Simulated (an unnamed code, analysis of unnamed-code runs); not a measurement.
# Preparing AlN (P6_3mc) as a host crystal

Aim: the runs on the perfect crystal AlN (P6_3mc) that a defect calculation needs first.

Method: plane-wave PAW DFT, PBE; relaxation of the host's cell and atoms; PAW set soft_1, in the first sound run; inputs show where later runs differ, in the unnamed code.

Most raw output is cut from this account.

**1. Starting point**

It takes space group P6_3mc (No. 186, hexagonal). Conventional cell: a = 3.129 Å, b = 3.129 Å, c = 5.017 Å, α = 90.00°, β = 90.00°, γ = 120.00°. Nearest to Al lie 4 N at 1.90 to 1.91 Å. Nearest to N lie 4 Al at 1.90 to 1.91 Å. Farther neighbours and most contacts between anions are not listed.

**2. Host cell relaxation**

Lattice and positions are set free, within the symmetry that the program keeps.

Contents of cell/input.yaml:

```yaml
crystal:
  lattice:
    - [3.1285881, 0.0, 0.0]
    - [-1.5642941, 2.7094368, 0.0]
    - [0.0, 0.0, 5.016955]
  atoms:
    - { symbol: Al, position: [0.66666667, 0.33333333, 0.499287] }
    - { symbol: Al, position: [0.33333333, 0.66666667, 0.999287] }
    - { symbol: "N", position: [0.66666667, 0.33333333, 0.880713] }
    - { symbol: "N", position: [0.33333333, 0.66666667, 0.380713] }
basis:
  ecutwfc: 420
  xc_grid: 2
hamiltonian:
  xc: pbe
  pseudopotentials: { kind: paw, paw: { folder: soft_1 } }
kpoints:
  mp_grid: { grid: [10, 10, 6] }
scf:
  occupations: { method: fixed }
  max_iter: 100
relax:
  f_tol: 0.005
  max_steps: 60
  cell: {}
output:
  forces: true
  stress: true
checkpoint:
  write: "../cell.run"
  compress: false
  write_wavefunctions: false
  write_every: 100000
```

Command:

```console
$ dft run input.yaml --threads 4 --pin off --max-ram 7536MiB --backend cpu --events-out ev --progress --plain --runs-dir out
```

Run time: 2.9 s. Hardware: 4 threads of Arm Neoverse V1, shared host; peak memory 0.33 GiB.

Little changed from the start: no atom moved by 0.005 Å and no cell edge by 0.1 %.

Numbers from this step:

```yaml
pressure: 7.55e-4 GPa
```

**3. Primitive cell on a dense mesh**

A dense mesh gives the host's converged energy, against which the supercell's sampling is tested.

This step: plane-wave PAW DFT, PBE; single point of the host's primitive cell on a dense mesh; PAW set soft_1 (unnamed code).

Contents of dense/input.yaml:

```yaml
crystal:
  lattice:
    - [3.1297569577, 2.89e-08, 0.0]
    - [-1.5648785039, 2.7104490186, 0.0]
    - [0.0, 0.0, 5.0174033049]
  atoms:
    - { symbol: Al, position: [0.6666666667, 0.3333333333, 0.4992353736] }
    - { symbol: Al, position: [0.3333333333, 0.6666666667, 0.9992353736] }
    - { symbol: "N", position: [0.6666666667, 0.3333333333, 0.8807646264] }
    - { symbol: "N", position: [0.3333333333, 0.6666666667, 0.3807646264] }
basis:
  ecutwfc: 420
  xc_grid: 2
hamiltonian:
  xc: pbe
  pseudopotentials: { kind: paw, paw: { folder: soft_1 } }
kpoints:
  mp_grid: { grid: [10, 10, 6] }
scf:
  occupations: { method: fermi_dirac, width: 0.01 }
  max_iter: 80
```

Elapsed: 0.66 s, on 4 threads; peak memory 0.31 GiB; 2.3 s of CPU time.

**4. Self-consistent run**

This step: plane-wave PAW DFT, PBE; single point of the defect-free supercell, a test of its k-points; PAW set soft_1 (unnamed code).

System of this step: AlN (P6_3mc). The cell holds 72 atoms: 36 Al and 36 N. Its edges and angles: a = 9.389 Å, b = 9.389 Å, c = 10.035 Å, α = 90.0°, β = 90.0°, γ = 120.0°.

Contents of pristine.sampling/input.yaml:

```yaml
crystal:
  lattice:
    - [9.3892708731, 8.66e-08, 0.0]
    - [-4.6946355116, 8.1313470558, 0.0]
    - [0.0, 0.0, 10.0348066097]
  atoms:
    - { symbol: Al, position: [0.2222222222, 0.1111111111, 0.2496176868] }
    - { symbol: Al, position: [0.1111111111, 0.2222222222, 0.4996176868] }
    - { symbol: "N", position: [0.2222222222, 0.1111111111, 0.4403823132] }
    - { symbol: "N", position: [0.1111111111, 0.2222222222, 0.1903823132] }
    - { symbol: Al, position: [0.2222222222, 0.1111111111, 0.7496176868] }
    - { symbol: Al, position: [0.1111111111, 0.2222222222, 0.9996176868] }
    - { symbol: "N", position: [0.2222222222, 0.1111111111, 0.9403823132] }
    - { symbol: "N", position: [0.1111111111, 0.2222222222, 0.6903823132] }
    - { symbol: Al, position: [0.2222222222, 0.4444444444, 0.2496176868] }
    - { symbol: Al, position: [0.1111111111, 0.5555555556, 0.4996176868] }
    - { symbol: "N", position: [0.2222222222, 0.4444444444, 0.4403823132] }
    - { symbol: "N", position: [0.1111111111, 0.5555555556, 0.1903823132] }
    - { symbol: Al, position: [0.2222222222, 0.4444444444, 0.7496176868] }
    - { symbol: Al, position: [0.1111111111, 0.5555555556, 0.9996176868] }
    - { symbol: "N", position: [0.2222222222, 0.4444444444, 0.9403823132] }
    - { symbol: "N", position: [0.1111111111, 0.5555555556, 0.6903823132] }
    - { symbol: Al, position: [0.2222222222, 0.7777777778, 0.2496176868] }
    - { symbol: Al, position: [0.1111111111, 0.8888888889, 0.4996176868] }
    - { symbol: "N", position: [0.2222222222, 0.7777777778, 0.4403823132] }
    - { symbol: "N", position: [0.1111111111, 0.8888888889, 0.1903823132] }
    - { symbol: Al, position: [0.2222222222, 0.7777777778, 0.7496176868] }
    - { symbol: Al, position: [0.1111111111, 0.8888888889, 0.9996176868] }
    - { symbol: "N", position: [0.2222222222, 0.7777777778, 0.9403823132] }
    - { symbol: "N", position: [0.1111111111, 0.8888888889, 0.6903823132] }
    - { symbol: Al, position: [0.5555555556, 0.1111111111, 0.2496176868] }
    - { symbol: Al, position: [0.4444444444, 0.2222222222, 0.4996176868] }
    - { symbol: "N", position: [0.5555555556, 0.1111111111, 0.4403823132] }
    - { symbol: "N", position: [0.4444444444, 0.2222222222, 0.1903823132] }
    - { symbol: Al, position: [0.5555555556, 0.1111111111, 0.7496176868] }
    - { symbol: Al, position: [0.4444444444, 0.2222222222, 0.9996176868] }
    - { symbol: "N", position: [0.5555555556, 0.1111111111, 0.9403823132] }
    - { symbol: "N", position: [0.4444444444, 0.2222222222, 0.6903823132] }
    - { symbol: Al, position: [0.5555555556, 0.4444444444, 0.2496176868] }
    - { symbol: Al, position: [0.4444444444, 0.5555555556, 0.4996176868] }
    - { symbol: "N", position: [0.5555555556, 0.4444444444, 0.4403823132] }
    - { symbol: "N", position: [0.4444444444, 0.5555555556, 0.1903823132] }
    - { symbol: Al, position: [0.5555555556, 0.4444444444, 0.7496176868] }
    - { symbol: Al, position: [0.4444444444, 0.5555555556, 0.9996176868] }
    - { symbol: "N", position: [0.5555555556, 0.4444444444, 0.9403823132] }
    - { symbol: "N", position: [0.4444444444, 0.5555555556, 0.6903823132] }
    - { symbol: Al, position: [0.5555555556, 0.7777777778, 0.2496176868] }
    - { symbol: Al, position: [0.4444444444, 0.8888888889, 0.4996176868] }
    - { symbol: "N", position: [0.5555555556, 0.7777777778, 0.4403823132] }
    - { symbol: "N", position: [0.4444444444, 0.8888888889, 0.1903823132] }
    - { symbol: Al, position: [0.5555555556, 0.7777777778, 0.7496176868] }
    - { symbol: Al, position: [0.4444444444, 0.8888888889, 0.9996176868] }
    - { symbol: "N", position: [0.5555555556, 0.7777777778, 0.9403823132] }
    - { symbol: "N", position: [0.4444444444, 0.8888888889, 0.6903823132] }
    - { symbol: Al, position: [0.8888888889, 0.1111111111, 0.2496176868] }
    - { symbol: Al, position: [0.7777777778, 0.2222222222, 0.4996176868] }
    - { symbol: "N", position: [0.8888888889, 0.1111111111, 0.4403823132] }
    - { symbol: "N", position: [0.7777777778, 0.2222222222, 0.1903823132] }
    - { symbol: Al, position: [0.8888888889, 0.1111111111, 0.7496176868] }
    - { symbol: Al, position: [0.7777777778, 0.2222222222, 0.9996176868] }
    - { symbol: "N", position: [0.8888888889, 0.1111111111, 0.9403823132] }
    - { symbol: "N", position: [0.7777777778, 0.2222222222, 0.6903823132] }
    - { symbol: Al, position: [0.8888888889, 0.4444444444, 0.2496176868] }
    - { symbol: Al, position: [0.7777777778, 0.5555555556, 0.4996176868] }
    - { symbol: "N", position: [0.8888888889, 0.4444444444, 0.4403823132] }
    - { symbol: "N", position: [0.7777777778, 0.5555555556, 0.1903823132] }
    - { symbol: Al, position: [0.8888888889, 0.4444444444, 0.7496176868] }
    - { symbol: Al, position: [0.7777777778, 0.5555555556, 0.9996176868] }
    - { symbol: "N", position: [0.8888888889, 0.4444444444, 0.9403823132] }
    - { symbol: "N", position: [0.7777777778, 0.5555555556, 0.6903823132] }
    - { symbol: Al, position: [0.8888888889, 0.7777777778, 0.2496176868] }
    - { symbol: Al, position: [0.7777777778, 0.8888888889, 0.4996176868] }
    - { symbol: "N", position: [0.8888888889, 0.7777777778, 0.4403823132] }
    - { symbol: "N", position: [0.7777777778, 0.8888888889, 0.1903823132] }
    - { symbol: Al, position: [0.8888888889, 0.7777777778, 0.7496176868] }
    - { symbol: Al, position: [0.7777777778, 0.8888888889, 0.9996176868] }
    - { symbol: "N", position: [0.8888888889, 0.7777777778, 0.9403823132] }
    - { symbol: "N", position: [0.7777777778, 0.8888888889, 0.6903823132] }
basis:
  ecutwfc: 420
  xc_grid: 2
hamiltonian:
  xc: pbe
  pseudopotentials: { kind: paw, paw: { folder: soft_1 } }
kpoints:
  mp_grid: { grid: [1, 1, 1] }
scf:
  occupations: { method: fermi_dirac, width: 0.01 }
  max_iter: 80
```

It took 2.5 s on 4 threads; peak memory 0.78 GiB.

Numbers from this step:

```yaml
energy_over_dense_mesh: 0.04608 eV/atom
```

**5. Defect free supercell relaxed from its symmetric sites**

This cell, the one that will hold the defects, is built from the relaxed host. Its coarser k-points can move the atoms a little, so it is relaxed from the symmetric sites, as the reference for the test of stability.

This step: plane-wave PAW DFT, PBE; relaxation of the defect-free supercell from its symmetric sites; PAW set soft_1 (unnamed code).

pristine.symmetric/input.yaml, as its differences from pristine.sampling/input.yaml of step 4:

```diff
@@ -89 +89,12 @@
   max_iter: 80
+output:
+  forces: true
+relax:
+  f_tol: 0.01
+  max_steps: 60
+  escape_saddle: false
+checkpoint:
+  write: "../pristine.symmetric.run"
+  compress: false
+  write_wavefunctions: false
+  write_every: 100000
```

The job ended after 8.4 s (4 threads; peak memory 0.8 GiB).

No atom moved by 0.005 Å in the relaxation.

**6. Defect free supercell relaxed from displaced atoms**

This step: plane-wave PAW DFT, PBE; relaxation of the defect-free supercell from random displacements, a test of the host's stability; PAW set soft_1 (unnamed code).

pristine.rattled/input.yaml, as its differences from pristine.symmetric/input.yaml of step 5:

```diff
@@ -93,6 +93,6 @@
   f_tol: 0.01
-  max_steps: 60
-  escape_saddle: false
+  max_steps: 120
+  random_displacement: { amplitude: 0.08, seed: 318 }
 checkpoint:
-  write: "../pristine.symmetric.run"
+  write: "../pristine.rattled.run"
   compress: false
```

The job ended after 15 s (4 threads; peak memory 0.82 GiB; 54 s of CPU time).

Step by step:

| step | energy less that of the first step (eV) | largest force component (eV/Å) |
| --- | --- | --- |
| 1 | 0.0000 | 2.7808 |
| 2 | -3.3247 | 1.6034 |
| 3 | -4.7662 | 0.0246 |
| 4 | -4.7662 | 0.0248 |
| 5 | -4.7666 | 0.0005 |

The relaxation ends 66 meV an atom lower than the displaced start, with a largest force component of 5.0e-4 eV/Å.

**7. Results**

```json
{"primitive cell vectors, lengths": "3.130, 3.130, 5.017 Å", "supercell relaxed in its symmetry less the displaced and relaxed one": "0.000 eV", "energy an atom at the zone centre alone less that on the dense mesh": "0.046 eV"}
```

In words: Step 6: The energy fell by 4.767 eV from the randomly displaced start; the atoms end within 0.005 Å of the sites as typed, once the mean shift is taken out. The displaced cell ends within 0.01 eV of the symmetric one relaxed in its symmetry, so no lower structure shows in this supercell. All at zero temperature.

[Logs are printed without paths, hosts, clocks, repeated set-up lines and the standing remarks that a program may print on its own settings, such as how far it seeks lower states.]

[Hosts, paths, dates, database ids (printed as entryN), source tags and the programs' standing remarks are cut or masked in the printed files.]

[Runs of the host that timed out are not shown.]

[For some hosts the program warned that the k-mesh of the response run may be too coarse for force constants and the static dielectric constant; such warnings are not always shown.]
